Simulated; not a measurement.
# TiCl3: which magnetic order is lowest, part 2 of 2

Does TiCl3 prefer parallel or opposed moments?

Plane-wave spin-polarised DFT; first run at LDA with U = 3 eV on Ti d; each input names its own settings.

So far, largest site moment (μB): step 3 (start 2: antiferro +−) 0.824; step 4 (run 3 (antiferro q=(1/2,1/2,1/2) +−−+)) 0.836.

The database entry behind the starting cell is an old determination (1947), so it need not match the best structure at ambient conditions.

In doubt: couplings from runs with rigid moments are approximate, which bears on exchange couplings and what follows from them.

### 5. Order 4, typed as antiferro q=(0,1/2,1/2) +−−+

Level of this step: LDA with U = 3 eV on Ti d; plane-wave spin-polarised DFT, collinear, default PAW files, self-consistent single point.

A self-consistent run from these starting moments shows which magnetic state they lead to.

To compare like with like, the orbital state of the lowest run so far is carried over.

The cell is doubled to 16 atoms to hold this order.

This run holds the same structure in another cell (a 13.641 → 6.820 Å, b 12.190 → 13.641 Å, α 29.1 → 26.7°, β 26.7 → 48.1°, γ 26.7 → 53.3°).

input.yaml reads:

```yaml
crystal:
  lattice:
    - [3.0605, 1.7669804989, 5.8333333333]
    - [-6.121, 3.5339609978, 11.6666666666]
    - [-3.0605, -1.7669804988, 11.6666666666]
  atoms:
    - { symbol: Ti, position: [0.3333, 0.0, 0.3333], spin: 1.0 }
    - { symbol: Ti, position: [0.3333, 0.5, 0.3333], spin: -1.0 }
    - { symbol: Ti, position: [0.6667, 0.0, 0.6667], spin: -1.0 }
    - { symbol: Ti, position: [0.6667, 0.5, 0.6667], spin: 1.0 }
    - { symbol: Cl, position: [0.4123, 0.33335, 0.079] }
    - { symbol: Cl, position: [0.4123, 0.83335, 0.079] }
    - { symbol: Cl, position: [0.079, 0.8333, 0.7457] }
    - { symbol: Cl, position: [0.079, 0.3333, 0.7457] }
    - { symbol: Cl, position: [0.7457, 0.83335, 0.4123] }
    - { symbol: Cl, position: [0.7457, 0.33335, 0.4123] }
    - { symbol: Cl, position: [0.5877, 0.66665, 0.921] }
    - { symbol: Cl, position: [0.5877, 0.16665, 0.921] }
    - { symbol: Cl, position: [0.921, 0.1667, 0.2543] }
    - { symbol: Cl, position: [0.921, 0.6667, 0.2543] }
    - { symbol: Cl, position: [0.2543, 0.16665, 0.5877] }
    - { symbol: Cl, position: [0.2543, 0.66665, 0.5877] }
magnetization:
  spin_polarized: true
kpoints:
  mp_grid: { grid: [6, 3, 6] }
hamiltonian:
  xc: lda
  hubbard:
    occupation_matrices:
      a0_more:
        matrix:
          - [0.1021, 0.0042, -0.0015, -0.0018, 0.002]
          - [0.0042, 0.2088, 0.0002, -0.0701, -0.0001]
          - [-0.0015, 0.0002, 0.5232, 0.0002, -0.3396]
          - [-0.0018, -0.0701, 0.0002, 0.146, -0.0003]
          - [0.002, -0.0001, -0.3396, -0.0003, 0.7321]
      a0_less:
        matrix:
          - [0.0819, 0.0051, 0.0, -0.0034, -0.0001]
          - [0.0051, 0.1804, 0.0001, -0.0626, 0.0]
          - [0.0, 0.0001, 0.1744, 0.0, 0.0794]
          - [-0.0034, -0.0626, 0.0, 0.1286, 0.0]
          - [-0.0001, 0.0, 0.0794, 0.0, 0.129]
      a1_more:
        matrix:
          - [0.1021, 0.0042, -0.0015, -0.0018, 0.002]
          - [0.0042, 0.2088, 0.0002, -0.0701, -0.0001]
          - [-0.0015, 0.0002, 0.5232, 0.0002, -0.3396]
          - [-0.0018, -0.0701, 0.0002, 0.146, -0.0003]
          - [0.002, -0.0001, -0.3396, -0.0003, 0.7321]
      a1_less:
        matrix:
          - [0.0819, 0.0051, 0.0, -0.0034, -0.0001]
          - [0.0051, 0.1804, 0.0001, -0.0626, 0.0]
          - [0.0, 0.0001, 0.1744, 0.0, 0.0794]
          - [-0.0034, -0.0626, 0.0, 0.1286, 0.0]
          - [-0.0001, 0.0, 0.0794, 0.0, 0.129]
    sites:
      - { site: 0, l: d, u_eff: 3.0, starting_ns: [{ spin: up, occupation_matrix: a0_more }, { spin: down, occupation_matrix: a0_less }] }
      - { site: 1, l: d, u_eff: 3.0, starting_ns: [{ spin: up, occupation_matrix: a0_less }, { spin: down, occupation_matrix: a0_more }] }
      - { site: 2, l: d, u_eff: 3.0, starting_ns: [{ spin: up, occupation_matrix: a1_less }, { spin: down, occupation_matrix: a1_more }] }
      - { site: 3, l: d, u_eff: 3.0, starting_ns: [{ spin: up, occupation_matrix: a1_more }, { spin: down, occupation_matrix: a1_less }] }
    projectors: ortho-atomic
scf:
  occupations: { method: fermi_dirac, width: 0.1 }
  lower_state_search: "off"
checkpoint:
  write: ground.run
  compress: false
  write_wavefunctions: false
  write_every: 100000
```

The run is started by

```bash
dft run input.yaml --threads 4 --pin off --max-ram 8192MiB --backend cpu --events-out ev --progress --plain --runs-dir out
```

Numbers of over 12 decimals in the logs are rounded to 6 here.

The program printed:

```text
[...]
Crystal: 16 atoms, lattice volume = 378.549 Å³
Basis set: ecut = 420 eV, 7425 PW (Γ)
Bands: 84, of which v1, the nominal top of the filled ones, is band 66 counted from 1 (65 counted from 0)
Symmetry: 2 space group operations
[...]
k-points: 56 of 108
[...]
Starting moments: Σ|m| = 4 μB on 4 of 16 sites
[...]
Free energy (F): -22346.401009 eV
[...]
Internal energy: -22346.400025 eV  (E = F + TS)
E sigma→0 (E₀):  -22346.400517 eV
Entropy (-TS):   -0.000983 eV (-0.061 meV/atom)
Fermi energy:    4.578596 eV
[...]
--- Specified on-site occupations, and those of the state reported ---
  electrons in the specified blocks: 9.6260 specified, 9.6280 found
[...]
Occupation matrices written to <dir>
[key lines of the parts left out:]
SCF converged after 28 iterations
Magnetization: 0.0000 μB (66.0000 up, 66.0000 down)
```

Run time: 69 s. Hardware: 4 threads of Intel Xeon Platinum 8488C (Sapphire Rapids), shared host; peak memory 3.2 GiB; 4.4 min of CPU time.

The run ends antiferromagnetic, with moments up to 0.828 μB.

### 6. Run 5 (antiferro q=(0,0,1/2) +−−+)

A self-consistent run from these starting moments shows which magnetic state they lead to.

To compare like with like, the orbital state of the lowest run so far is carried over.

This order needs a doubled cell of 16 atoms.

This run holds the same structure in another cell (b 13.641 → 6.820 Å, c 12.190 → 13.641 Å, α 26.7 → 53.3°, β 48.1 → 53.3°).

input.yaml reads:

```yaml
crystal:
  lattice:
    - [3.0605, 1.7669804989, 5.8333333333]
    - [-3.0605, 1.7669804989, 5.8333333333]
    - [0.0, -7.0679219954, 11.6666666666]
  atoms:
    - { symbol: Ti, position: [0.3333, 0.3333, 0.16665], spin: 1.0 }
    - { symbol: Ti, position: [0.3333, 0.3333, 0.66665], spin: -1.0 }
    - { symbol: Ti, position: [0.6667, 0.6667, 0.33335], spin: -1.0 }
    - { symbol: Ti, position: [0.6667, 0.6667, 0.83335], spin: 1.0 }
    - { symbol: Cl, position: [0.4123, 0.7457, 0.0395] }
    - { symbol: Cl, position: [0.4123, 0.7457, 0.5395] }
    - { symbol: Cl, position: [0.079, 0.4123, 0.37285] }
    - { symbol: Cl, position: [0.079, 0.4123, 0.87285] }
    - { symbol: Cl, position: [0.7457, 0.079, 0.20615] }
    - { symbol: Cl, position: [0.7457, 0.079, 0.70615] }
    - { symbol: Cl, position: [0.5877, 0.2543, 0.4605] }
    - { symbol: Cl, position: [0.5877, 0.2543, 0.9605] }
    - { symbol: Cl, position: [0.921, 0.5877, 0.12715] }
    - { symbol: Cl, position: [0.921, 0.5877, 0.62715] }
    - { symbol: Cl, position: [0.2543, 0.921, 0.29385] }
    - { symbol: Cl, position: [0.2543, 0.921, 0.79385] }
magnetization:
  spin_polarized: true
kpoints:
  mp_grid: { grid: [6, 6, 3] }
hamiltonian:
  xc: lda
  hubbard:
    occupation_matrices:
      a0_more:
        matrix:
          - [0.1104, 0.0043, 0.056, -0.0043, -0.0782]
          - [0.0043, 0.2081, -0.0078, -0.0699, 0.0073]
          - [0.056, -0.0078, 0.5215, -0.0068, -0.3367]
          - [-0.0043, -0.0699, -0.0068, 0.1472, 0.01]
          - [-0.0782, 0.0073, -0.3367, 0.01, 0.7202]
      a0_less:
        matrix:
          - [0.0838, 0.0039, 0.0018, -0.0026, 0.0025]
          - [0.0039, 0.181, -0.0028, -0.0629, -0.0012]
          - [0.0018, -0.0028, 0.1771, 0.0013, 0.0796]
          - [-0.0026, -0.0629, 0.0013, 0.1285, -0.0003]
          - [0.0025, -0.0012, 0.0796, -0.0003, 0.1293]
      a1_more:
        matrix:
          - [0.1104, 0.0043, 0.056, -0.0043, -0.0782]
          - [0.0043, 0.2081, -0.0078, -0.0699, 0.0073]
          - [0.056, -0.0078, 0.5215, -0.0068, -0.3367]
          - [-0.0043, -0.0699, -0.0068, 0.1472, 0.01]
          - [-0.0782, 0.0073, -0.3367, 0.01, 0.7202]
      a1_less:
        matrix:
          - [0.0838, 0.0039, 0.0018, -0.0026, 0.0025]
          - [0.0039, 0.181, -0.0028, -0.0629, -0.0012]
          - [0.0018, -0.0028, 0.1771, 0.0013, 0.0796]
          - [-0.0026, -0.0629, 0.0013, 0.1285, -0.0003]
          - [0.0025, -0.0012, 0.0796, -0.0003, 0.1293]
    sites:
      - { site: 0, l: d, u_eff: 3.0, starting_ns: [{ spin: up, occupation_matrix: a0_more }, { spin: down, occupation_matrix: a0_less }] }
      - { site: 1, l: d, u_eff: 3.0, starting_ns: [{ spin: up, occupation_matrix: a0_less }, { spin: down, occupation_matrix: a0_more }] }
      - { site: 2, l: d, u_eff: 3.0, starting_ns: [{ spin: up, occupation_matrix: a1_less }, { spin: down, occupation_matrix: a1_more }] }
      - { site: 3, l: d, u_eff: 3.0, starting_ns: [{ spin: up, occupation_matrix: a1_more }, { spin: down, occupation_matrix: a1_less }] }
    projectors: ortho-atomic
scf:
  occupations: { method: fermi_dirac, width: 0.1 }
  lower_state_search: "off"
checkpoint:
  write: ground.run
  compress: false
  write_wavefunctions: false
  write_every: 100000
```

The program printed:

```text
[...]
Crystal: 16 atoms, lattice volume = 378.549 Å³
Basis set: ecut = 420 eV, 7429 PW (Γ)
Bands: 84, of which v1, the nominal top of the filled ones, is band 66 counted from 1 (65 counted from 0)
Symmetry: 2 space group operations
[...]
k-points: 56 of 108
[...]
Starting moments: Σ|m| = 4 μB on 4 of 16 sites
[...]
Free energy (F): -22346.393596 eV
[...]
Internal energy: -22346.392474 eV  (E = F + TS)
E sigma→0 (E₀):  -22346.393035 eV
Entropy (-TS):   -0.001122 eV (-0.070 meV/atom)
Fermi energy:    4.600619 eV
[...]
--- Specified on-site occupations, and those of the state reported ---
  electrons in the specified blocks: 9.6284 specified, 9.6254 found
[...]
Occupation matrices written to <dir>
[key lines of the parts left out:]
SCF converged after 30 iterations
Magnetization: 0.0000 μB (66.0000 up, 66.0000 down)
```

It took 56 s on 4 threads; peak memory 3.1 GiB.

The run ends antiferromagnetic, with moments up to 0.822 μB.

### 7. Run 6 (antiferro q=(1/2,1/2,1/2) +−−+)

The same order again, its shells started from the orbital state of the lowest run.

input.yaml, the sections that differ from step 6:

```yaml
crystal:
  lattice:
    - [6.121, 3.5339609978, 11.6666666666]
    - [0.0, 3.5339609978, 11.6666666666]
    - [3.0605, -1.7669804988, 11.6666666666]
  atoms:
    - { symbol: Ti, position: [0.83335, 0.3333, 0.3333], spin: 1.0 }
    - { symbol: Ti, position: [0.33335, 0.3333, 0.3333], spin: -1.0 }
    - { symbol: Ti, position: [0.66665, 0.6667, 0.6667], spin: -1.0 }
    - { symbol: Ti, position: [0.16665, 0.6667, 0.6667], spin: 1.0 }
    - { symbol: Cl, position: [0.7938, 0.7457, 0.079] }
    - { symbol: Cl, position: [0.2938, 0.7457, 0.079] }
    - { symbol: Cl, position: [0.4605, 0.4123, 0.7457] }
    - { symbol: Cl, position: [0.9605, 0.4123, 0.7457] }
    - { symbol: Cl, position: [0.1272, 0.079, 0.4123] }
    - { symbol: Cl, position: [0.6272, 0.079, 0.4123] }
    - { symbol: Cl, position: [0.7062, 0.2543, 0.921] }
    - { symbol: Cl, position: [0.2062, 0.2543, 0.921] }
    - { symbol: Cl, position: [0.0395, 0.5877, 0.2543] }
    - { symbol: Cl, position: [0.5395, 0.5877, 0.2543] }
    - { symbol: Cl, position: [0.3728, 0.921, 0.5877] }
    - { symbol: Cl, position: [0.8728, 0.921, 0.5877] }
kpoints:
  mp_grid: { grid: [3, 6, 6] }
# magnetization, hamiltonian, scf, checkpoint: as in step 6
```

The program printed:

```text
[...]
Crystal: 16 atoms, lattice volume = 378.549 Å³
Basis set: ecut = 420 eV, 7371 PW (Γ)
Bands: 84, of which v1, the nominal top of the filled ones, is band 66 counted from 1 (65 counted from 0)
Symmetry: 2 space group operations
k-points: 56 of 108
[...]
Starting moments: Σ|m| = 4 μB on 4 of 16 sites
[...]
Free energy (F): -22346.395141 eV
[...]
Internal energy: -22346.393806 eV  (E = F + TS)
E sigma→0 (E₀):  -22346.394474 eV
Entropy (-TS):   -0.001335 eV (-0.083 meV/atom)
Fermi energy:    4.599323 eV
[...]
--- Specified on-site occupations, and those of the state reported ---
  electrons in the specified blocks: 9.6284 specified, 9.6258 found
[...]
Occupation matrices written to <dir>
[key lines of the parts left out:]
SCF converged after 28 iterations
Magnetization: 0.0000 μB (66.0000 up, 66.0000 down)
```

Run time: 67 s. Hardware: 4 threads; peak memory 3.4 GiB.

The run ends antiferromagnetic, with moments up to 0.836 μB.

It ends on the same state as the earlier run of this order.

### 8. Start 7: antiferro +−

An open shell under U can end in several orbital states, so this order is run again from the occupation matrices of the lowest run so far.

input.yaml reads:

```yaml
crystal:
  lattice:
    - [3.0605, 1.7669804989, 5.8333333333]
    - [-3.0605, 1.7669804989, 5.8333333333]
    - [0.0, -3.5339609977, 5.8333333333]
  atoms:
    - { symbol: Ti, position: [0.3333, 0.3333, 0.3333], spin: 1.0 }
    - { symbol: Ti, position: [0.6667, 0.6667, 0.6667], spin: -1.0 }
    - { symbol: Cl, position: [0.4123, 0.7457, 0.079] }
    - { symbol: Cl, position: [0.079, 0.4123, 0.7457] }
    - { symbol: Cl, position: [0.7457, 0.079, 0.4123] }
    - { symbol: Cl, position: [0.5877, 0.2543, 0.921] }
    - { symbol: Cl, position: [0.921, 0.5877, 0.2543] }
    - { symbol: Cl, position: [0.2543, 0.921, 0.5877] }
magnetization:
  spin_polarized: true
kpoints:
  mp_grid: { grid: [6, 6, 6] }
hamiltonian:
  xc: lda
  hubbard:
    occupation_matrices:
      a0_more:
        matrix:
          - [0.1104, 0.0043, 0.056, -0.0043, -0.0782]
          - [0.0043, 0.2081, -0.0078, -0.0699, 0.0073]
          - [0.056, -0.0078, 0.5215, -0.0068, -0.3367]
          - [-0.0043, -0.0699, -0.0068, 0.1472, 0.01]
          - [-0.0782, 0.0073, -0.3367, 0.01, 0.7202]
      a0_less:
        matrix:
          - [0.0838, 0.0039, 0.0018, -0.0026, 0.0025]
          - [0.0039, 0.181, -0.0028, -0.0629, -0.0012]
          - [0.0018, -0.0028, 0.1771, 0.0013, 0.0796]
          - [-0.0026, -0.0629, 0.0013, 0.1285, -0.0003]
          - [0.0025, -0.0012, 0.0796, -0.0003, 0.1293]
      a1_more:
        matrix:
          - [0.1104, 0.0043, 0.056, -0.0043, -0.0782]
          - [0.0043, 0.2081, -0.0078, -0.0699, 0.0073]
          - [0.056, -0.0078, 0.5215, -0.0068, -0.3367]
          - [-0.0043, -0.0699, -0.0068, 0.1472, 0.01]
          - [-0.0782, 0.0073, -0.3367, 0.01, 0.7202]
      a1_less:
        matrix:
          - [0.0838, 0.0039, 0.0018, -0.0026, 0.0025]
          - [0.0039, 0.181, -0.0028, -0.0629, -0.0012]
          - [0.0018, -0.0028, 0.1771, 0.0013, 0.0796]
          - [-0.0026, -0.0629, 0.0013, 0.1285, -0.0003]
          - [0.0025, -0.0012, 0.0796, -0.0003, 0.1293]
    sites:
      - { site: 0, l: d, u_eff: 3.0, starting_ns: [{ spin: up, occupation_matrix: a0_more }, { spin: down, occupation_matrix: a0_less }] }
      - { site: 1, l: d, u_eff: 3.0, starting_ns: [{ spin: up, occupation_matrix: a1_less }, { spin: down, occupation_matrix: a1_more }] }
    projectors: ortho-atomic
scf:
  occupations: { method: fermi_dirac, width: 0.1 }
  lower_state_search: "off"
checkpoint:
  write: ground.run
  compress: false
  write_wavefunctions: false
  write_every: 100000
```

The program printed:

```text
[...]
Crystal: 8 atoms, lattice volume = 189.275 Å³
Basis set: ecut = 420 eV, 3715 PW (Γ)
Bands: 42, of which v1, the nominal top of the filled ones, is band 33 counted from 1 (32 counted from 0)
Symmetry: 1 space group operations
k-points: 112 of 216 (time reversal used)
[...]
Starting moments: Σ|m| = 2 μB on 2 of 8 sites
[...]
Free energy (F): -11173.196327 eV
[...]
Internal energy: -11173.195947 eV  (E = F + TS)
E sigma→0 (E₀):  -11173.196137 eV
Entropy (-TS):   -0.000381 eV (-0.048 meV/atom)
Fermi energy:    4.610462 eV
[...]
--- Specified on-site occupations, and those of the state reported ---
  electrons in the specified blocks: 4.8142 specified, 4.8124 found
[...]
Occupation matrices written to <dir>
[key lines of the parts left out:]
SCF converged after 34 iterations
Magnetization: 0.0000 μB (33.0000 up, 33.0000 down)
```

It took 90 s on 4 threads; peak memory 1.7 GiB.

The run ends antiferromagnetic, with moments up to 0.824 μB.

It ends on the same state as the earlier run of this order.

### 9. The states side by side

Lowest of the starts tried; no proof of the ground state. Ranking, by row:

```
                   typed order        final state  order kept  energy over the lowest (meV an atom)  energy (meV a magnetic atom)  largest moment (μB)  net moment (μB a cell)  atoms
  antiferro q=(0,1/2,1/2) +--+  antiferromagnetic         yes                                     0                             0                0.828                       0     16
antiferro q=(1/2,1/2,1/2) +--+  antiferromagnetic         yes                                 0.367                         1.467                0.836                       0     16
    antiferro q=(0,0,1/2) +--+  antiferromagnetic         yes                                 0.463                         1.853                0.822                       0     16
                  antiferro +-  antiferromagnetic         yes                                 0.522                         2.089                0.824                       0      8
```

### 10. Check by the couplings

Couplings from a run on the lowest state (rigid moments), for some of the shells:

```
 pair  distance (Å)  mean J (meV)  range within the shell (meV)
Ti–Ti          3.53        0.0322                           1.5
Ti–Ti          5.83       -0.0219                             0
Ti–Ti          6.12       -0.0329                          0.24
Ti–Ti          6.82       0.00637                         0.025
Ti–Ti          7.07       -0.0191                         0.033
Ti–Ti          8.46       -9.1e-4                        0.0074
Ti–Ti          9.16        7.3e-5                             0
Ti–Ti          9.35       0.00178                        0.0059
```

With E = −Σ J e·e over ordered pairs, summed pair by pair out to 11.02 Å, the orders cost (meV a magnetic atom):

```
                   typed order  self-consistent  from the couplings
  antiferro q=(0,1/2,1/2) +--+              0.0                 0.0
antiferro q=(1/2,1/2,1/2) +--+              1.5                 2.4
    antiferro q=(0,0,1/2) +--+              1.9                 2.4
                  antiferro +-              2.1                 2.4
```

### 11. Summary of results

```
lowest state found                : antiferromagnetic (typed antiferro q=(0,1/2,1/2) +−−+)
largest site moment in that state : 0.828 μB
net moment a cell in that state   : 0 μB
next state                        : antiferromagnetic, 1.47 meV a magnetic atom higher
```

**Reading.** Of the runs that finished, the antiferromagnetic state from the start «antiferro q=(0,1/2,1/2) +−−+» lies lowest, with moments up to 0.828 μB, 1.5 meV a magnetic atom below the next, another antiferromagnetic state. The two lowest states lie so close that the mesh, the functional or spin–orbit coupling could swap them. The moments on Ti change by no more than 2 % between the orders, so they keep their size. The couplings rank the orders as the self-consistent runs do; the largest miss is 0.939 meV, on an order at 1.47 meV. Not in the ranking, since the run did not finish: «ferro ++».

What this leaves open: Only the starts of this study were tried; further patterns, canted and longer-period orders are not in the ranking. The cell is a database entry; whether it is the phase that this substance takes at low temperature was not checked, so the results belong to this structure alone. The program's own search for lower states was off in the run that this rests on.

[Logs and program files are shortened in this print: banners, set-up blocks, solver, clock and traceback lines can be left out without a mark of their own.]

[Logs are printed without paths, hosts, clocks, repeated set-up lines and the standing remarks that a program may print on its own settings, such as how far it seeks lower states.]

[Hosts, paths, dates, database ids (printed as entryN), source tags and the programs' standing remarks are cut or masked in the printed files.]

[Where a cell is said to come from a database of computed structures, the database is the Materials Project.]
